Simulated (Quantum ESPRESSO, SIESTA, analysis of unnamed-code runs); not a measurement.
**Where Al_i (4-fold void) puts its levels in AlAs (F-43m) (SIESTA)**

Question: at which Fermi levels does Al_i (4-fold void) in AlAs (F-43m) change its charge? Model: a cell of 54 host atoms with 1 Al put in.

Method: SIESTA numerical-orbital DFT, PBEsol, DZP basis, PseudoDojo 0.4.1 potentials converted to PSML; charged supercells in a uniform background, point-charge correction with alignment at far sites, in SIESTA 5.4.2.

### Step 1. Starting point

The cell holds 55 atoms: 28 Al and 27 As. Cell: a = 12.091 Å, b = 12.091 Å, c = 12.091 Å, α = 59.9°, β = 59.9°, γ = 59.9°. It derives from AlAs (space group F-43m). Nearest the centre at fractional (0.917, 0.250, 0.250): Al55 at 0.00 Å, Al3 at 2.47 Å, Al7 at 2.47 Å, Al45 at 2.47 Å, Al9 at 2.47 Å, As8 at 2.85 Å, As4 at 2.85 Å, As46 at 2.85 Å.

Structure file:

```xyz
55
Lattice="0.0079 8.5500 8.5500 8.5500 0.0079 8.5500 8.5500 8.5500 0.0079" Properties=species:S:1:pos:R:3 pbc="T T T"
Al    0.0004    0.0004    0.0004
As    1.4252    1.4252    1.4252
Al    2.8504    2.8504    0.0030
As    4.2752    4.2752    1.4278
Al    5.7004    5.7004    0.0056
As    7.1252    7.1252    1.4305
Al    2.8504    0.0030    2.8504
As    4.2752    1.4278    4.2752
Al    5.7004    2.8530    2.8530
As    7.1252    4.2778    4.2778
Al    8.5503    5.7030    2.8556
As    9.9752    7.1278    4.2805
Al    5.7004    0.0056    5.7004
As    7.1252    1.4305    7.1252
Al    8.5503    2.8556    5.7030
As    9.9752    4.2805    7.1278
Al   11.4003    5.7056    5.7056
As   12.8252    7.1304    7.1304
Al    0.0030    2.8504    2.8504
As    1.4278    4.2752    4.2752
Al    2.8530    5.7004    2.8530
As    4.2778    7.1252    4.2778
Al    5.7030    8.5503    2.8556
As    7.1278    9.9752    4.2805
Al    2.8530    2.8530    5.7004
As    4.2778    4.2778    7.1252
Al    5.7030    5.7030    5.7030
As    7.1278    7.1278    7.1278
Al    8.5530    8.5530    5.7056
As    9.9778    9.9778    7.1304
Al    5.7030    2.8556    8.5503
As    7.1278    4.2805    9.9752
Al    8.5530    5.7056    8.5530
As    9.9778    7.1304    9.9778
Al   11.4029    8.5556    8.5556
As   12.8278    9.9804    9.9804
Al    0.0056    5.7004    5.7004
As    1.4305    7.1252    7.1252
Al    2.8556    8.5503    5.7030
As    4.2805    9.9752    7.1278
Al    5.7056   11.4003    5.7056
As    7.1304   12.8252    7.1304
Al    2.8556    5.7030    8.5503
As    4.2805    7.1278    9.9752
Al    5.7056    8.5530    8.5530
As    7.1304    9.9778    9.9778
Al    8.5556   11.4029    8.5556
As    9.9804   12.8278    9.9804
Al    5.7056    5.7056   11.4003
As    7.1304    7.1304   12.8252
Al    8.5556    8.5556   11.4029
As    9.9804    9.9804   12.8278
Al   11.4056   11.4056   11.4056
As   12.8304   12.8304   12.8304
Al    4.2822    9.9769    9.9769
```

The host's dielectric constants go in as inputs: 10.53 for the electrons alone, 12.59 with the ions, from a response run on this crystal (DFPT, PBEsol, Quantum ESPRESSO) at that run's own cell.

The cell's shortest repeat is 12.1 Å.

The primitive cell was relaxed at this level beforehand, to 46.23 Å³.

The defect-free supercell was relaxed beforehand, from displaced atoms: they ended at most 0.01 Å from the sites they started about, so the symmetric structure holds.

### Step 2. Band edges

Levels are counted from the valence top, which comes from the unit cell, dense mesh; the energy of the host comes from the defect-free supercell at the defects' own k-points, so that the host's part of the sampling error cancels.

Contents of host.fdf:

```
SystemName                      AlAs
SystemLabel                     host
NumberOfSpecies                 2
NumberOfAtoms                   2
%block ChemicalSpeciesLabel
  1   13 Al
  2   33 As
%endblock ChemicalSpeciesLabel
LatticeConstant                 1.0 Ang
%block LatticeVectors
     0.002620000     2.849984000     2.849984000
     2.849984000     0.002620000     2.849984000
     2.849984000     2.849984000     0.002620000
%endblock LatticeVectors
AtomicCoordinatesFormat         Fractional
%block AtomicCoordinatesAndAtomicSpecies
     0.000068741     0.000068741     0.000068741  1
     0.249926875     0.249926875     0.249926875  2
%endblock AtomicCoordinatesAndAtomicSpecies
%block kgrid.MonkhorstPack
   10   0   0  0.00
    0  10   0  0.00
    0   0  10  0.00
%endblock kgrid.MonkhorstPack
XC.Functional                   GGA
XC.Authors                      PBEsol
PAO.BasisSize                   DZP
PAO.EnergyShift                 0.005 Ry
Mesh.Cutoff                     300 Ry
OccupationFunction              FD
ElectronicTemperature           0.01 eV
MaxSCFIterations                150
SCF.MustConverge                true
SCF.Mixer.Method                Pulay
SCF.Mixer.Weight                0.2
SCF.Mixer.History               10
SCF.DM.Tolerance                1.0e-4
SCF.H.Tolerance                 1.0e-3 eV
WriteForces                     true
Charge.Mulliken                 end
```

Started as:

```console
> OMP_NUM_THREADS=1 siesta host.fdf > host.out
```

What it wrote:

```text
Version         : 5.4.2

                           ***********************
                           *  WELCOME TO SIESTA  *
                           ***********************

[...]
reinit: Reading from file host.fdf

reinit: -----------------------------------------------------------------------
reinit: System Name: AlAs
reinit: -----------------------------------------------------------------------
reinit: System Label: host
reinit: -----------------------------------------------------------------------

initatom: Reading input for the pseudopotentials and atomic orbitals ----------
Species number:   1 Atomic number:   13 Label: Al
Species number:   2 Atomic number:   33 Label: As

[... pseudopotential checks and orbital generation ...]

prinput: Basis input

PAO.BasisType split

%block ChemicalSpeciesLabel
    1   13 Al                      # Species index, atomic number, species label
    2   33 As                      # Species index, atomic number, species label
%endblock ChemicalSpeciesLabel

%block PAO.Basis                 # Define Basis set
# WARNING: This information might be incomplete!
[...]
(Free)E + p*V (eV/cell)    -2945.8793
Target enthalpy (eV/cell)    -2945.8670
[...]
siesta: Final energy (eV):
siesta:  Band Struct. =    -477.781106
siesta:       Kinetic =    2094.732736
siesta:       Hartree =    1025.460157
siesta:         Exch. =    -629.533925
siesta:         Corr. =     -39.760155
siesta:   Exch.-corr. =    -669.294080
siesta:  Ion-electron =   -4159.135716
siesta:       Ion-ion =   -1237.630123
siesta:         Total =   -2945.867026
siesta:         Fermi =      -4.866381
[...]
siesta: Stress tensor (static) (eV/Ang**3):
siesta:     0.000267   -0.000277   -0.000277
siesta:    -0.000277    0.000267   -0.000277
siesta:    -0.000277   -0.000277    0.000267
[...]
siesta: Cell volume =         46.233628 Ang**3
[...]
siesta: Pressure (static):
siesta:                Solid            Molecule  Units
siesta:          -0.00000290         -0.00000292  Ry/Bohr**3
siesta:          -0.00026654         -0.00026794  eV/Ang**3
siesta:          -0.42704384         -0.42928928  kBar
[...]
mulliken: Qtot =       18.000

Mulliken Atomic Populations:
Atom #   charge [q] valence [e]  Species
     1    -0.460704    3.460704  Al
     2     0.460704   14.539296  As
 Total    -0.000000

Job completed
```

Wall time 26 s (1 MPI rank of Intel Xeon Platinum 8259CL at 2.50GHz (Skylake/Cascade Lake), shared host); peak memory 0.21 GiB.

The gap at this level is 1.52 eV.

Test of the sampling: at one point at (¼, ¼, ¼) the host's energy lies 98 meV an atom above its value on the primitive cell's dense mesh, too far, so all defect runs take a 2×2×2 mesh.

### Step 3. Relaxing each charge state

Each state starts from the atoms near the defect displaced at random, so that no symmetry of the ideal site is imposed. An odd electron count needs spin polarisation, and the total moment is held fixed to keep the state apart from its neighbours in spin. Charge 0 is shown in full.

Contents of defect.fdf:

```
SystemName                      Al28As27
SystemLabel                     defect
NumberOfSpecies                 2
NumberOfAtoms                   55
%block ChemicalSpeciesLabel
  1   13 Al
  2   33 As
%endblock ChemicalSpeciesLabel
LatticeConstant                 1.0 Ang
%block LatticeVectors
     0.007860000     8.549952000     8.549952000
     8.549952000     0.007860000     8.549952000
     8.549952000     8.549952000     0.007860000
%endblock LatticeVectors
AtomicCoordinatesFormat         Fractional
%block AtomicCoordinatesAndAtomicSpecies
     0.000022914     0.000022914     0.000022914  1
     0.081525286     0.083738865     0.087855061  2
    -0.004162605     0.001824270     0.332244924  1
     0.081345723     0.082160288     0.421679088  2
     0.000022914     0.000022914     0.666689580  1
     0.083308958     0.083308958     0.749975625  2
    -0.003151180     0.332099410    -0.000282356  1
     0.079089418     0.420583840     0.082784413  2
     0.003417151     0.329439126     0.335521708  1
     0.083308958     0.416642292     0.416642292  2
     0.000022914     0.333356247     0.666689580  1
     0.083308958     0.416642292     0.749975625  2
     0.000022914     0.666689580     0.000022914  1
     0.083308958     0.749975625     0.083308958  2
     0.000022914     0.666689580     0.333356247  1
     0.083308958     0.749975625     0.416642292  2
     0.000022914     0.666689580     0.666689580  1
     0.083308958     0.749975625     0.749975625  2
     0.333356247     0.000022914     0.000022914  1
     0.416642292     0.083308958     0.083308958  2
     0.333356247     0.000022914     0.333356247  1
     0.416642292     0.083308958     0.416642292  2
     0.333356247     0.000022914     0.666689580  1
     0.416642292     0.083308958     0.749975625  2
     0.333356247     0.333356247     0.000022914  1
     0.416642292     0.416642292     0.083308958  2
     0.333356247     0.333356247     0.333356247  1
     0.416642292     0.416642292     0.416642292  2
     0.333356247     0.333356247     0.666689580  1
     0.416642292     0.416642292     0.749975625  2
     0.333356247     0.666689580     0.000022914  1
     0.416642292     0.749975625     0.083308958  2
     0.333356247     0.666689580     0.333356247  1
     0.416642292     0.749975625     0.416642292  2
     0.333356247     0.666689580     0.666689580  1
     0.416642292     0.749975625     0.749975625  2
     0.666689580     0.000022914     0.000022914  1
     0.749975625     0.083308958     0.083308958  2
     0.666689580     0.000022914     0.333356247  1
     0.751151508     0.079220088     0.420539485  2
     0.666689580     0.000022914     0.666689580  1
     0.749975625     0.083308958     0.749975625  2
     0.666689580     0.333356247     0.000022914  1
     0.746556307     0.416769161     0.082034809  2
     0.667655499     0.330382743     0.337710539  1
     0.750689639     0.417362383     0.411914922  2
     0.666689580     0.333356247     0.666689580  1
     0.749975625     0.416642292     0.749975625  2
     0.666689580     0.666689580     0.000022914  1
     0.749975625     0.749975625     0.083308958  2
     0.666689580     0.666689580     0.333356247  1
     0.749975625     0.749975625     0.416642292  2
     0.666689580     0.666689580     0.666689580  1
     0.749975625     0.749975625     0.749975625  2
     0.913493579     0.254669658     0.248456198  1
%endblock AtomicCoordinatesAndAtomicSpecies
%block kgrid.MonkhorstPack
    2   0   0  0.50
    0   2   0  0.50
    0   0   2  0.50
%endblock kgrid.MonkhorstPack
XC.Functional                   GGA
XC.Authors                      PBEsol
PAO.BasisSize                   DZP
PAO.EnergyShift                 0.005 Ry
Mesh.Cutoff                     300 Ry
Spin                            polarized
%block DM.InitSpin
     3   0.200
     7   0.200
     9   0.200
    45   0.200
    55   0.200
%endblock DM.InitSpin
Spin.Fix                        true
Spin.Total                      1.0
OccupationFunction              FD
ElectronicTemperature           0.01 eV
MaxSCFIterations                150
SCF.MustConverge                true
SCF.Mixer.Method                Pulay
SCF.Mixer.Weight                0.1
SCF.Mixer.History               10
SCF.DM.Tolerance                3.0e-4
SCF.H.Tolerance                 3.0e-3 eV
WriteForces                     true
Charge.Mulliken                 end
SaveRho                         true
SaveElectrostaticPotential      true
Charge.Hirshfeld                end
Charge.Voronoi                  end
MD.TypeOfRun                    Broyden
MD.Steps                        90
MD.MaxForceTol                  0.04 eV/Ang
MD.MaxDispl                     0.15 Ang
WriteCoorStep                   true
AtomCoorFormatOut               Fractional
```

Started as:

```console
> OMP_NUM_THREADS=1 siesta defect.fdf > defect.out
```

What it wrote:

```text
Version         : 5.4.2

                           ***********************
                           *  WELCOME TO SIESTA  *
                           ***********************

[...]
reinit: Reading from file defect.fdf

reinit: -----------------------------------------------------------------------
reinit: System Name: Al28As27
reinit: -----------------------------------------------------------------------
reinit: System Label: defect
reinit: -----------------------------------------------------------------------

[...]
initatom: Reading input for the pseudopotentials and atomic orbitals ----------
Species number:   1 Atomic number:   13 Label: Al
Species number:   2 Atomic number:   33 Label: As

[... pseudopotential checks and orbital generation ...]

prinput: Basis input

PAO.BasisType split

%block ChemicalSpeciesLabel
    1   13 Al                      # Species index, atomic number, species label
    2   33 As                      # Species index, atomic number, species label
%endblock ChemicalSpeciesLabel

%block PAO.Basis                 # Define Basis set
# WARNING: This information might be incomplete!
Al                    2                    # Species label, number of l-shells
 n=3   0   2                         # n, l, Nzeta
   6.641      4.635
   1.000      1.000
 n=3   1   2 P   1                   # n, l, Nzeta, Polarization, NzetaPol
   8.738      6.223
   1.000      1.000
As                    4                    # Species label, number of l-shells
 n=4   0   2                         # n, l, Nzeta
   5.233      3.543
   1.000      1.000
 n=4   1   2                         # n, l, Nzeta
[...]
n=3   2   1                         # n, l, Nzeta
   2.743
   1.000
 n=4   2   1                         # n, l, Nzeta
   6.885
   1.000
%endblock PAO.Basis

prinput: ----------------------------------------------------------------------

coor:   Atomic-coordinates input format  =     Fractional

[...]
siesta: System type = bulk

initatomlists: Number of atoms, orbitals, and projectors:     55   850   990

[... echo of the settings ...]

siesta: k-grid: Number of k-points = 4
siesta: k-points from Monkhorst-Pack grid
siesta: k-cutoff (effective) =    12.080 Ang
siesta: k-point supercell and displacements
siesta: k-grid:     2     0     0      0.500
siesta: k-grid:     0     2     0      0.500
siesta: k-grid:     0     0     2      0.500

diag: Algorithm                                     = D&C
diag: Absolute tolerance                            =  0.100E-15
diag: Orthogonalization factor                      =  0.100E-05

superc: Internal auxiliary supercell:     3 x     3 x     3  =      27
superc: Number of atoms, orbitals, and projectors:   1485  22950  26730

                     ====================================
                        Begin Broyden opt. move =      0
                     ====================================

[...]
superc: Internal auxiliary supercell:     3 x     3 x     3  =      27
superc: Number of atoms, orbitals, and projectors:   1485  22950  26730

outcell: Unit cell vectors (Ang):
        0.007860    8.549952    8.549952
        8.549952    0.007860    8.549952
        8.549952    8.549952    0.007860

outcell: Cell vector modules (Ang)   :   12.091461   12.091461   12.091461
outcell: Cell angles (23,13,12) (deg):     59.9392     59.9392     59.9392
outcell: Cell volume (Ang**3)        :   1248.3080
[...]
Initializing Density Matrix...

[...]
DM filled with atomic data (user-defined):

InitMesh: MESH = 108 x 108 x 108 = 1259712
InitMesh: Mesh cutoff (required, used) =   300.000   330.434 Ry

[...]
iscf     Eharris(eV)        E_KS(eV)     FreeEng(eV)     dDmax     Ef_up Ef_dn(eV) dHmax(eV)
   scf:    1   -79546.178910   -79595.882516   -79595.888047  0.780365 -3.672456 -4.653857  1.626018
[...]
scf:    2   -79596.834950   -79596.383716   -79596.389861  0.022169 -3.652758 -4.604178  0.859129
[...]
Re-using DM from previous geometries...
Number of DMs in history: 1
 DM extrapolation coefficients:
1   1.00000
New DM after history re-use:

[...]
iscf     Eharris(eV)        E_KS(eV)     FreeEng(eV)     dDmax     Ef_up Ef_dn(eV) dHmax(eV)
[...]
scf:    3   -79597.932272   -79597.926908   -79597.927567  0.002006 -3.570800 -4.332263  0.013432
[...]
scf:    4   -79597.926981   -79597.926954   -79597.927618  0.000302 -3.570760 -4.331597  0.002486
[...]
scf:    5   -79597.926961   -79597.926959   -79597.927624  0.000051 -3.570775 -4.331480  0.001548
     spin moment: {S} , |S| = {        0.0        0.0    1.00000 }     1.00000

SCF Convergence by DM+H criterion
[...]
SCF cycle converged after 5 iterations

[...]
siesta: E_KS(eV) =           -79597.9270

siesta: Atomic forces (eV/Ang):
     1    0.003389   -0.004319   -0.004651
     2   -0.007158   -0.009765   -0.002644
     3   -0.003948    0.008369    0.008481
     4   -0.002117   -0.025278    0.003724
     5   -0.010874   -0.017231    0.006687
     6    0.001420   -0.002553   -0.009264
[...]
53    0.001522    0.000356   -0.002382
    54    0.001650    0.001806    0.002682
    55    0.003939    0.032976    0.005557
   Tot   -0.005216    0.000829    0.016564
   Max    0.032976
   Res    0.007722    sqrt( Sum f_i^2 / 3N )
   Max    0.032976    constrained

Stress tensor Voigt[x,y,z,yz,xz,xy] (kbar):       -8.95       -8.88       -8.89        1.32        1.40        1.28
[...]
outcoor: Relaxed atomic coordinates (fractional):
   -0.00066162   -0.00106607   -0.00074413   1       1  Al
    0.08485207    0.08144805    0.08175485   2       2  As
    0.00314381   -0.01365632    0.33834604   1       3  Al
    0.08531831    0.08051581    0.41978309   2       4  As
   -0.00100213   -0.00126632    0.67016667   1       5  Al
    0.08378864    0.08312060    0.75012440   2       6  As
    0.00308461    0.33802608   -0.01535918   1       7  Al
    0.08436008    0.41870529    0.08121648   2       8  As
    0.00635443    0.33750384    0.33926215   1       9  Al
    0.08659212    0.41997341    0.41977794   2      10  As
   -0.00171038    0.33166118    0.66810532   1      11  Al
    0.08604491    0.41969021    0.74084577   2      12  As
[...]
0.74958876    0.75053935    0.08314246   2      50  As
    0.66583545    0.66905646    0.33233995   1      51  Al
    0.74981794    0.74952910    0.41713275   2      52  As
    0.66617168    0.66667685    0.66673146   1      53  Al
    0.74993776    0.74928211    0.75018384   2      54  As
    0.91753593    0.25312937    0.25096540   1      55  Al

[...]
siesta: Final energy (eV):
siesta:  Band Struct. =  -12963.572732
siesta:       Kinetic =   56585.876987
siesta:       Hartree =   27628.915631
[...]
siesta:         Exch. =  -17023.409433
siesta:         Corr. =   -1078.999425
[...]
siesta:   Exch.-corr. =  -18102.408858
siesta:  Ion-electron = -112239.121962
siesta:       Ion-ion =  -33471.188756
[...]
siesta:         Total =  -79597.926959
siesta:      Fermi_up =      -3.570775
siesta:      Fermi_dn =      -4.331480

siesta: Stress tensor (static) (eV/Ang**3):
siesta:    -0.005584    0.000798    0.000876
siesta:     0.000798   -0.005539    0.000823
siesta:     0.000876    0.000823   -0.005549

siesta: Cell volume =       1248.307959 Ang**3

siesta: Pressure (static):
siesta:                Solid            Molecule  Units
siesta:           0.00006053          0.00006072  Ry/Bohr**3
siesta:           0.00555718          0.00557480  eV/Ang**3
siesta:           8.90357719          8.93181220  kBar

[...]
mulliken: Qtot =      245.000

[...]
mulliken: Qtot =      244.000

Mulliken Atomic Populations:
Atom #   charge [q] valence [e]      Sz [e]  Species
     1    -0.471018    3.471018    0.029631  Al
     2     0.408373   14.591627    0.010347  As
     3    -0.396177    3.396177    0.023144  Al
     4     0.412878   14.587122    0.016141  As
     5    -0.472060    3.472060    0.031912  Al
     6     0.464237   14.535763    0.007458  As
     7    -0.387345    3.387345    0.025481  Al
     8     0.411934   14.588066    0.016572  As
     9    -0.384813    3.384813    0.078015  Al
    10     0.470990   14.529010    0.009338  As
    11    -0.455461    3.455461    0.024706  Al
    12     0.464958   14.535042    0.006280  As
[...]
50     0.473468   14.526532    0.004955  As
    51    -0.474198    3.474198    0.030831  Al
    52     0.463247   14.536753    0.007235  As
    53    -0.469472    3.469472    0.021600  Al
    54     0.462951   14.537049    0.004260  As
    55     0.040260    2.959740    0.068466  Al
 Total    -0.000000                1.000000

[...]
Job completed
```

Run time: 2 h. Hardware: 1 MPI rank; peak memory 1.6 GiB.

The steps and moves of this run count from the displaced start.

(Part 1 of 2 ends here.)

[Logs are printed without paths, hosts, clocks, repeated set-up lines and the standing remarks that a program may print on its own settings, such as how far it seeks lower states.]

[Hosts, paths, dates, database ids (printed as entryN), source tags and the programs' standing remarks are cut or masked in the printed files.]

[For some hosts the program warned that the k-mesh of the response run may be too coarse for force constants and the static dielectric constant; such warnings are not shown here.]

[Charge tables in the logs are Mulliken or Hirshfeld populations, whose sizes and signs can differ; where basis functions stand at a vacancy, SIESTA counts their charge against the missing atom's valence.]

[In relaxation paths of CP2K, step 0 can be the structure after the first move, since the trajectory file begins there, and the last row can be the final structure solved once more.]

[This study's Quantum ESPRESSO runs used version 7.5.]
